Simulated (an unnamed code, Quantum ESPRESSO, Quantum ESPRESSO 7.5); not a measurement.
# Ag(111), 5 layers against a metal electrode

How does the Fermi level of Ag(111), 5 layers move as charge is added against a counter-electrode?

Calculated with Quantum ESPRESSO 7.5; plane-wave DFT, PBE, GBRV ultrasoft pseudopotentials (geometry by the unnamed code with PAW datasets; geometry under PBE).

Experimental background.

For Ag (clean (111) face), “Anisotropic work function of elemental crystals” (2019, arxiv:1902.07811) quotes earlier work: work function (clean (111) face) 4.53 eV.

## Step 1: The starting structure

The cell holds 5 atoms: 5 Ag. Cell: a = 2.892 Å, b = 2.892 Å, c = 24.445 Å, α = 90.0°, β = 90.0°, γ = 60.0°. It derives from Ag. Vacuum lies along c.

## Step 2: Geometry from the unnamed code

A relaxation in the unnamed code fixes the structure of this slab for the runs on it.

Contents of input.yaml:

```yaml
crystal:
  lattice:
    - [2.8920667351, 0.0, 0.0]
    - [1.4460333675, 2.504603262, 0.0]
    - [0.0, 0.0, 24.4454504039]
  atoms:
    - { symbol: Ag, position: [0.6666666667, 0.6666666667, 0.3068055559] }
    - { symbol: Ag, position: [0.0, 0.0, 0.4034027779] }
    - { symbol: Ag, position: [0.3333333333, 0.3333333333, 0.5] }
    - { symbol: Ag, position: [0.6666666667, 0.6666666667, 0.5965972221] }
    - { symbol: Ag, position: [0.0, 0.0, 0.6931944441] }
kpoints:
  mp_grid: { grid: [12, 12, 1] }
hamiltonian:
  xc: pbe
scf:
  occupations: { method: fermi_dirac, width: 0.1 }
  convergence: { dr2_threshold: 1.0e-08 }
efield:
  axis: 3
  dipole_correction: true
  ramp_position: 0.97
  ramp_width: 0.04
relax:
  f_tol: 0.01
  constraints: [{ sites: [0, 1, 2] }]
output:
  write_potential: true
  write_density: true
  volumetric_format: npy
```

The run is started by

```bash
> dft run input.yaml --threads 8 --pin off --max-ram 16384MiB --backend cpu --events-out ev --progress --plain --runs-dir out
```

Numbers of over 12 decimals in the logs are rounded to 6 here.

Output:

```text
Engine: dft, aarch64-unknown-linux-gnu
Pseudopotentials: kind: paw
Pseudopotential: Ag, paw, valence charge 19, recommended cutoff 420 eV (normal), Ag.paw
Functional definition: PBE
  parameter kappa = 0.804
  parameter beta = 0.066725
  exchange = pbe_x(kappa = kappa, mu = beta*pi^2/3)
  correlation = pbe_c(beta = beta)
Crystal: 5 atoms, lattice volume = 177.070 Å³
Basis set: ecut = 420 eV, 3441 PW (Γ), exchange–correlation on 40×40×360 points (8 copies of the dense FFT grid, shifted against one another)
Bands: 57, of which v1, the nominal top of the filled ones, is band 48 counted from 1 (47 counted from 0)
Symmetry: 6 space group operations
k-points: 19 of 144 (time reversal used)
Non-local potential: Ag, projectors of the file, l = 0: 3, l = 1: 2, l = 2: 2, l = 3: 1
PAW form: soft (Blöchl's): semilocal exchange-correlation on the pseudo side does not see the compensation charge
PAW one-centre angular grid: Ag, 590 points (default); XC on 64 Gauss nodes
Initial density: superposition of atomic densities (neutral atoms: chi_scale 0, normalization atom), corrected by the library's trained network
Initial wavefunctions: pseudopotential atomic-orbital guess
Functional: x = pbe(κ = 0.804, μ = 0.219515), c = pbe(β = 0.066725)
SCF iter   1: F=—  HF=-37952.057844 eV  |F-HF|=—  |Δ(HF+E_count)|=         —  Δρ=1.34e-3  dr2=2.93e-2  ethr=1.77e-3  p=0.000 e·Å  D=2.26e-4 V/Å  ΔV_dip=-0.01 eV  dr2_dipole=1.59e-5  V_vac-E_F(+/−)=4.43/4.44 eV  ⟨swp⟩=7.2  Hψ=4332  notcnv=0  defer=20
efield: sawtooth ramp at fractional position 0.9700 (set: `efield.ramp_position`, or a place that a band, a saddle search or an elastic batch's reference lends), width 0.0400; the density the first Hamiltonian is built on has a dipole p = 0.000 e·Å; the dipole correction subtracts the counter field D = 2.26e-4 V/Å, which shifts the + side's vacuum level by -0.01 eV against the − side's; the planar-averaged density in the ramp window peaks in size at 2.3e-5 e/Å³
preconditioner: auto → LDOS  [metal: Δε(μ)=0.091 eV  Ē_g=9.491 eV  σ=0.100 eV  W_gap=0.22  n_scr=18 (ndim 8)  ℏωp=20.7 eV  f_vac=0.484  D(μ)=1.75/eV (n_scr^D=10)  β→1.0]
SCF iter   2: F=—  HF=-37952.061556 eV  |F-HF|=—  |Δ(HF+E_count)|=   3.71e-3  Δρ=9.56e-4  dr2=1.86e-3  ethr=3.09e-5  p=-0.000 e·Å  D=-9.67e-6 V/Å  ΔV_dip=0.00 eV  dr2_dipole=1.79e-7  V_vac-E_F(+/−)=4.48/4.48 eV  ⟨swp⟩=2.5  Hψ=2198  notcnv=0  defer=28
SCF iter   3: F=—  HF=-37952.061395 eV  |F-HF|=—  |Δ(HF+E_count)|=   1.61e-4  Δρ=7.86e-4  dr2=1.17e-3  ethr=1.96e-6  p=0.000 e·Å  D=8.14e-6 V/Å  ΔV_dip=-0.00 eV  dr2_dipole=2.41e-8  V_vac-E_F(+/−)=4.48/4.48 eV  ⟨swp⟩=2.1  Hψ=2005  notcnv=0  defer=28
SCF iter   4: F=—  HF=-37952.061142 eV  |F-HF|=—  |Δ(HF+E_count)|=   2.53e-4  Δρ=1.96e-4  dr2=1.15e-4  ethr=1.23e-6  p=0.000 e·Å  D=6.96e-6 V/Å  ΔV_dip=-0.00 eV  dr2_dipole=2.48e-8  V_vac-E_F(+/−)=4.48/4.48 eV  ⟨swp⟩=2.1  Hψ=1547  notcnv=0  defer=28
SCF iter   5: F=—  HF=-37952.061120 eV  |F-HF|=—  |Δ(HF+E_count)|=   2.24e-5  Δρ=6.64e-5  dr2=8.12e-6  ethr=1.21e-7  p=0.000 e·Å  D=8.76e-7 V/Å  ΔV_dip=-0.00 eV  dr2_dipole=1.19e-11  V_vac-E_F(+/−)=4.48/4.48 eV  ⟨swp⟩=2.0  Hψ=1543  notcnv=0  defer=28
SCF iter   6: F=—  HF=-37952.061110 eV  |F-HF|=—  |Δ(HF+E_count)|=   1.04e-5  Δρ=1.06e-5  dr2=2.57e-7  ethr=8.55e-9  p=0.000 e·Å  D=8.18e-7 V/Å  ΔV_dip=-0.00 eV  dr2_dipole=6.62e-13  V_vac-E_F(+/−)=4.48/4.48 eV  ⟨swp⟩=2.1  Hψ=1812  notcnv=0  defer=28
SCF iter   7: F=—  HF=-37952.061110 eV  |F-HF|=—  |Δ(HF+E_count)|=   6.62e-9  Δρ=2.94e-6  dr2=4.75e-8  ethr=2.70e-10  p=0.000 e·Å  D=9.07e-7 V/Å  ΔV_dip=-0.00 eV  dr2_dipole=7.65e-12  V_vac-E_F(+/−)=4.48/4.48 eV  ⟨swp⟩=2.4  Hψ=1882  notcnv=0  defer=28
SCF iter   8: F=-37952.061110 eV  HF=-37952.061110 eV  |F-HF|=1.46e-9  |Δ(HF+E_count)|=   9.44e-9  Δρ=1.49e-6  dr2=3.39e-9  ethr=1.05e-11  p=0.000 e·Å  D=8.98e-7 V/Å  ΔV_dip=-0.00 eV  dr2_dipole=8.74e-13  V_vac-E_F(+/−)=4.48/4.48 eV  ⟨swp⟩=8.9  Hψ=6550  notcnv=0
SCF 1 converged in 8 iterations: F = -37952.061110 eV  dr2 = 3.39e-9
  greatest PAW one-centre occupation: 1.000 electrons in one spin orbital (limit 2), on the Ag atom at site 2 (counted from 0), in its partial waves of l = 0
relax step   1: F+E_penalty+E_count = -37952.06110960 eV  Δ(F+E_penalty+E_count) = +0.000e0 eV  max|allowed force component| = 1.719e-1 eV/Å  Δτ_max = 0.0000 Å  (8 SCF iters, accepted)
Initial density: handed on by an earlier stage of this run
Initial wavefunctions: those handed on with the density
iter 1 solved again at ethr=2.60e-5 eV; its pass at ethr=3.10e-3 eV (dr2=2.47e-2 eV) is discarded
SCF iter   1: F=—  HF=-37952.073822 eV  |F-HF|=—  |Δ(HF+E_count)|=         —  Δρ=3.40e-3  dr2=1.92e-2  ethr=2.60e-5  p=0.000 e·Å  D=1.49e-6 V/Å  ΔV_dip=-0.00 eV  dr2_dipole=1.06e-4  V_vac-E_F(+/−)=4.49/4.49 eV  ⟨swp⟩=2.0  Hψ=4217  notcnv=0  defer=47
efield: sawtooth ramp at fractional position 0.9700 (set: `efield.ramp_position`, or a place that a band, a saddle search or an elastic batch's reference lends), width 0.0400; the density the first Hamiltonian is built on has a dipole p = 0.000 e·Å; the dipole correction subtracts the counter field D = 1.49e-6 V/Å, which shifts the + side's vacuum level by -0.00 eV against the − side's; the planar-averaged density in the ramp window peaks in size at 1.4e-6 e/Å³
preconditioner: auto → LDOS  [metal: Δε(μ)=0.148 eV  Ē_g=9.379 eV  σ=0.100 eV  W_gap=0.35  n_scr=18 (ndim 8)  ℏωp=20.7 eV  f_vac=0.479  D(μ)=1.83/eV (n_scr^D=10)  β→1.0]
SCF iter   2: F=—  HF=-37952.073005 eV  |F-HF|=—  |Δ(HF+E_count)|=   8.17e-4  Δρ=2.76e-3  dr2=2.80e-2  ethr=2.02e-5  p=0.001 e·Å  D=1.03e-3 V/Å  ΔV_dip=-0.03 eV  dr2_dipole=4.94e-3  V_vac-E_F(+/−)=4.46/4.48 eV  ⟨swp⟩=2.0  Hψ=1916  notcnv=0  defer=47
SCF iter   3: F=—  HF=-37952.067761 eV  |F-HF|=—  |Δ(HF+E_count)|=   5.24e-3  Δρ=4.82e-4  dr2=1.69e-3  ethr=2.02e-5  p=-0.001 e·Å  D=-1.04e-3 V/Å  ΔV_dip=0.03 eV  dr2_dipole=6.38e-4  V_vac-E_F(+/−)=4.51/4.48 eV  ⟨swp⟩=2.1  Hψ=1689  notcnv=0  defer=47
SCF iter   4: F=—  HF=-37952.067893 eV  |F-HF|=—  |Δ(HF+E_count)|=   1.31e-4  Δρ=6.38e-4  dr2=7.44e-4  ethr=1.78e-6  p=-0.001 e·Å  D=-1.47e-3 V/Å  ΔV_dip=0.04 eV  dr2_dipole=8.53e-6  V_vac-E_F(+/−)=4.52/4.48 eV  ⟨swp⟩=2.0  Hψ=1930  notcnv=0  defer=47
SCF iter   5: F=—  HF=-37952.067699 eV  |F-HF|=—  |Δ(HF+E_count)|=   1.94e-4  Δρ=8.14e-5  dr2=1.38e-5  ethr=7.84e-7  p=-0.002 e·Å  D=-1.92e-3 V/Å  ΔV_dip=0.05 eV  dr2_dipole=3.47e-6  V_vac-E_F(+/−)=4.53/4.48 eV  ⟨swp⟩=2.0  Hψ=1911  notcnv=0  defer=47
SCF iter   6: F=—  HF=-37952.067689 eV  |F-HF|=—  |Δ(HF+E_count)|=   1.00e-5  Δρ=1.87e-5  dr2=6.36e-7  ethr=1.45e-8  p=-0.002 e·Å  D=-1.97e-3 V/Å  ΔV_dip=0.05 eV  dr2_dipole=1.55e-7  V_vac-E_F(+/−)=4.53/4.48 eV  ⟨swp⟩=2.4  Hψ=1906  notcnv=0  defer=47
SCF iter   7: F=—  HF=-37952.067707 eV  |F-HF|=—  |Δ(HF+E_count)|=   1.80e-5  Δρ=4.97e-6  dr2=4.18e-8  ethr=6.70e-10  p=-0.002 e·Å  D=-1.99e-3 V/Å  ΔV_dip=0.05 eV  dr2_dipole=7.60e-9  V_vac-E_F(+/−)=4.53/4.48 eV  ⟨swp⟩=2.2  Hψ=1613  notcnv=0  defer=48
SCF iter   8: F=-37952.067707 eV  HF=-37952.067707 eV  |F-HF|=5.28e-9  |Δ(HF+E_count)|=   6.07e-8  Δρ=1.53e-6  dr2=5.38e-9  ethr=1.05e-11  p=-0.002 e·Å  D=-2.00e-3 V/Å  ΔV_dip=0.05 eV  dr2_dipole=5.36e-11  V_vac-E_F(+/−)=4.53/4.48 eV  ⟨swp⟩=8.9  Hψ=6602  notcnv=0
SCF 2 converged in 8 iterations: F = -37952.067707 eV  dr2 = 5.38e-9
relax step   2: F+E_penalty+E_count = -37952.06770687 eV  Δ(F+E_penalty+E_count) = -6.597e-3 eV  max|allowed force component| = 5.078e-2 eV/Å  Δτ_max = 0.1570 Å  (8 SCF iters, accepted)
SCF iter   1: F=—  HF=-37952.069886 eV  |F-HF|=—  |Δ(HF+E_count)|=         —  Δρ=1.14e-3  dr2=2.35e-3  ethr=2.14e-5  p=-0.002 e·Å  D=-2.00e-3 V/Å  ΔV_dip=0.05 eV  dr2_dipole=1.05e-4  V_vac-E_F(+/−)=4.53/4.48 eV  ⟨swp⟩=4.2  Hψ=2499  notcnv=0  defer=50
efield: sawtooth ramp at fractional position 0.9700 (set: `efield.ramp_position`, or a place that a band, a saddle search or an elastic batch's reference lends), width 0.0400; the density the first Hamiltonian is built on has a dipole p = -0.002 e·Å; the dipole correction subtracts the counter field D = -2.00e-3 V/Å, which shifts the + side's vacuum level by +0.05 eV against the − side's; the planar-averaged density in the ramp window peaks in size at 1.0e-6 e/Å³
preconditioner: auto → LDOS  [metal: Δε(μ)=0.120 eV  Ē_g=9.405 eV  σ=0.100 eV  W_gap=0.29  n_scr=18 (ndim 8)  ℏωp=20.7 eV  f_vac=0.480  D(μ)=1.82/eV (n_scr^D=10)  β→1.0]
SCF iter   2: F=—  HF=-37952.069816 eV  |F-HF|=—  |Δ(HF+E_count)|=   7.01e-5  Δρ=1.03e-3  dr2=3.26e-3  ethr=2.48e-6  p=-0.002 e·Å  D=-2.50e-3 V/Å  ΔV_dip=0.06 eV  dr2_dipole=2.03e-4  V_vac-E_F(+/−)=4.54/4.48 eV  ⟨swp⟩=2.5  Hψ=2221  notcnv=0  defer=50
SCF iter   3: F=—  HF=-37952.069142 eV  |F-HF|=—  |Δ(HF+E_count)|=   6.74e-4  Δρ=1.94e-4  dr2=1.25e-4  ethr=2.48e-6  p=-0.002 e·Å  D=-1.71e-3 V/Å  ΔV_dip=0.04 eV  dr2_dipole=1.36e-5  V_vac-E_F(+/−)=4.52/4.48 eV  ⟨swp⟩=2.0  Hψ=1700  notcnv=0  defer=50
SCF iter   4: F=—  HF=-37952.069146 eV  |F-HF|=—  |Δ(HF+E_count)|=   4.29e-6  Δρ=2.07e-4  dr2=6.68e-5  ethr=1.32e-7  p=-0.002 e·Å  D=-1.63e-3 V/Å  ΔV_dip=0.04 eV  dr2_dipole=1.30e-6  V_vac-E_F(+/−)=4.52/4.48 eV  ⟨swp⟩=2.4  Hψ=1884  notcnv=0  defer=50
SCF iter   5: F=—  HF=-37952.069135 eV  |F-HF|=—  |Δ(HF+E_count)|=   1.11e-5  Δρ=1.76e-5  dr2=1.79e-6  ethr=7.03e-8  p=-0.001 e·Å  D=-1.52e-3 V/Å  ΔV_dip=0.04 eV  dr2_dipole=9.37e-7  V_vac-E_F(+/−)=4.52/4.48 eV  ⟨swp⟩=2.0  Hψ=1859  notcnv=0  defer=50
SCF iter   6: F=—  HF=-37952.069132 eV  |F-HF|=—  |Δ(HF+E_count)|=   3.40e-6  Δρ=6.64e-6  dr2=1.38e-7  ethr=1.89e-9  p=-0.001 e·Å  D=-1.49e-3 V/Å  ΔV_dip=0.04 eV  dr2_dipole=8.40e-8  V_vac-E_F(+/−)=4.52/4.48 eV  ⟨swp⟩=2.0  Hψ=1531  notcnv=0  defer=50
SCF iter   7: F=—  HF=-37952.069132 eV  |F-HF|=—  |Δ(HF+E_count)|=   7.87e-8  Δρ=2.24e-6  dr2=1.54e-8  ethr=1.45e-10  p=-0.001 e·Å  D=-1.47e-3 V/Å  ΔV_dip=0.04 eV  dr2_dipole=2.12e-10  V_vac-E_F(+/−)=4.52/4.48 eV  ⟨swp⟩=2.0  Hψ=1553  notcnv=0  defer=50
SCF iter   8: F=-37952.069132 eV  HF=-37952.069132 eV  |F-HF|=7.86e-10  |Δ(HF+E_count)|=   1.46e-9  Δρ=6.25e-7  dr2=6.36e-10  ethr=1.05e-11  p=-0.001 e·Å  D=-1.47e-3 V/Å  ΔV_dip=0.04 eV  dr2_dipole=2.91e-12  V_vac-E_F(+/−)=4.52/4.48 eV  ⟨swp⟩=8.2  Hψ=6338  notcnv=0
SCF 3 converged in 8 iterations: F = -37952.069132 eV  dr2 = 6.36e-10
relax step   3: F+E_penalty+E_count = -37952.06913192 eV  Δ(F+E_penalty+E_count) = -1.425e-3 eV  max|allowed force component| = 7.291e-3 eV/Å  Δτ_max = 0.0489 Å  (8 SCF iters, accepted)
NSCF: frozen V_eff on 19 k-points
the band table was solved once a step of the walk had ended and its energy, with any forces and stress, was formed, with the checks that follow a solve (5371 applications of the Hamiltonian). They found nothing against the state; the energy, forces and stress were not computed again (output.eigenvalues in the input reference)
WARN: The output density's exchange-correlation potential varies sharply where the density is thin. Do not read a vacuum level from v_tot or v_xc, or from such a field of the output density. On a cell that repeats whose density bears no net charge and no dipole along the vacuum's axis use v_es (v_loc + v_h of the components); under efield.dipole_correction with no amplitude use v_es + v_field, which holds any externa [...]
SCF converged after 8 iterations
Free energy (F): -37952.069132 eV
Harris-Foulkes:  -37952.069132 eV  (|F-HF|=7.86e-10)
Internal energy: -37952.009152 eV  (E = F + TS)
E sigma→0 (E₀):  -37952.039142 eV
Entropy (-TS):   -0.059980 eV (-11.996 meV/atom)
Fermi energy:    6.043343 eV
Dipole field:    D = -0.001476 V/Å  (p = -0.001444 e·Å, saw-weighted, corrected)
Work function:   Φ+ = 4.5162 eV   Φ− = 4.4801 eV
Levels:          The Fermi level and band energies are counted from a zero that moves with the ramp; work functions are not
--- Per-component energies (eV) ---
  E_band       = -2231.447304
  E_kinetic    = 2636.538246
  E_local      = -134950.400664  (includes V_loc(G=0)·N_el)
  E_nonlocal   = 400.644085
  E_hartree    = 66456.939083
  E_xc         = -923.271716
  E_vxc        = -1172.924349  (∫ρ·V_xc dr)
  E_paw        = -19510.949849  (= ΣΔE_a)
  E_vpaw       = -2059.225484  (= ΣTr[D̂ρ^β])
  E_aug_tail   = 0.001632  (compensation charges beyond the density's cutoff)
  E_efield     = 0.000001  (sawtooth field / dipole correction)
  E_vefield    = 0.038438  (∫n·V_field dr)
  E_ewald      = 47938.490030
  E_smearing   = -0.059980  (= −TS)
  E_closure    = -0.000000  (closes the sum)
  Σ components = -37952.069132   (vs F -37952.069132, Δ=0.00e0)
--- Forces (eV/Å), atoms counted from 1 ---
  atom   1  Ag     0.00000000    -0.00000000    -0.17329658
  atom   2  Ag    -0.00000000     0.00000000     0.05145531
  atom   3  Ag    -0.00000000    -0.00000000     0.11747494
  atom   4  Ag    -0.00000000    -0.00000000     0.00729129
  atom   5  Ag    -0.00000000     0.00000000    -0.00293219
  max |Σ_I F_I| component: 7.23e-6 eV/Å
--- Band table (eV; the first three rows and the last of 19) ---
  k-point 0: bands = [... 44 lower, 2.8901, 2.8901, 3.0674, 3.0674, 3.2828, 5.3245, 6.1974, 9.9664, ... 5 higher]
  k-point 1: bands = [... 44 lower, 2.7463, 2.8864, 2.8910, 3.0740, 3.7907, 5.6153, 6.6070, 10.1013, ... 5 higher]
  k-point 2: bands = [... 44 lower, 2.6434, 2.8907, 3.0900, 3.1884, 4.4844, 6.3147, 7.6065, 10.5034, ... 5 higher]
  k-point 18: bands = [... 44 lower, 3.0099, 9.4232, 9.4418, 9.5567, 10.0018, 10.1883, 10.2100, 11.0740, ... 5 higher]
--- Relaxed structure (3 steps of the walk, 3 accepted, 0 SCFs on fresh bases) ---
  F+E_penalty+E_count = -37952.06913192 eV   max|allowed force component| = 7.291e-3 eV/Å
  atoms:
    - { symbol: Ag, position: [0.666667, 0.666667, 0.3068055559] }
    - { symbol: Ag, position: [0.0, 0.0, 0.4034027779] }
    - { symbol: Ag, position: [0.333333, 0.333333, 0.5] }
    - { symbol: Ag, position: [0.666667, 0.666667, 0.598253] }
    - { symbol: Ag, position: [-5.847597602140395e-19, -2.140369273492209e-19, 0.697617] }
```

Elapsed: 6.7 s, on 8 threads of Arm Neoverse V2, shared host; peak memory 0.73 GiB.

Step by step:

```tsv
step	energy less that of the first step (eV)	largest force component (eV/Å)
1	0.0000	0.1719
2	-0.0066	0.0508
3	-0.0080	0.0073
```

Forces are held to the 6 operations that the run works with; a distortion that breaks them can't arise in this run.

The atoms that moved most (Å):

```tsv
atom	dx	dy	dz	length
Ag5	0.000	0.000	0.108	0.108
Ag4	0.000	0.000	0.040	0.040
```

The relaxed structure:

```cif
data_structure
_symmetry_space_group_name_H-M 'P 1'
_symmetry_Int_Tables_number 1
_cell_length_a 2.8921
_cell_length_b 2.8921
_cell_length_c 24.4455
_cell_angle_alpha 90.000
_cell_angle_beta 90.000
_cell_angle_gamma 60.000
_cell_volume 177.07
loop_
_atom_site_label
_atom_site_type_symbol
_atom_site_fract_x
_atom_site_fract_y
_atom_site_fract_z
_atom_site_occupancy
Ag1 Ag 0.66667 0.66667 0.30681 1
Ag2 Ag 0.00000 0.00000 0.40340 1
Ag3 Ag 0.33333 0.33333 0.50000 1
Ag4 Ag 0.66667 0.66667 0.59825 1
Ag5 Ag 0.00000 0.00000 0.69762 1
```

The relaxation lowers the energy by 2 meV an atom. Held were the atoms numbered 1, 2 and 3; the forces quoted are those on the free ones.

Read from the output:

- free energy: -37952.0691 eV
- energy at zero smearing: -37952.0391 eV
- smearing term TS: 0.05998 eV
- Fermi energy: 6.043 eV
- symmetry operations: 6
- work function of the upper face: 4.516 eV
- work function of the lower face: 4.480 eV
- dipole along the normal: -0.001444 e·Å

[end of part 1 of 5]

[Logs are printed without paths, hosts, clocks, repeated set-up lines and the standing remarks that a program may print on its own settings, such as how far it seeks lower states.]

[Hosts, paths, dates, database ids (printed as entryN), source tags and the programs' standing remarks are cut or masked in the printed files.]

[Maps of the electrostatic potential energy from the unnamed code leave out the sawtooth potential of an applied field or a dipole correction, so their vacuum need not be flat; planar profiles and work functions include it.]
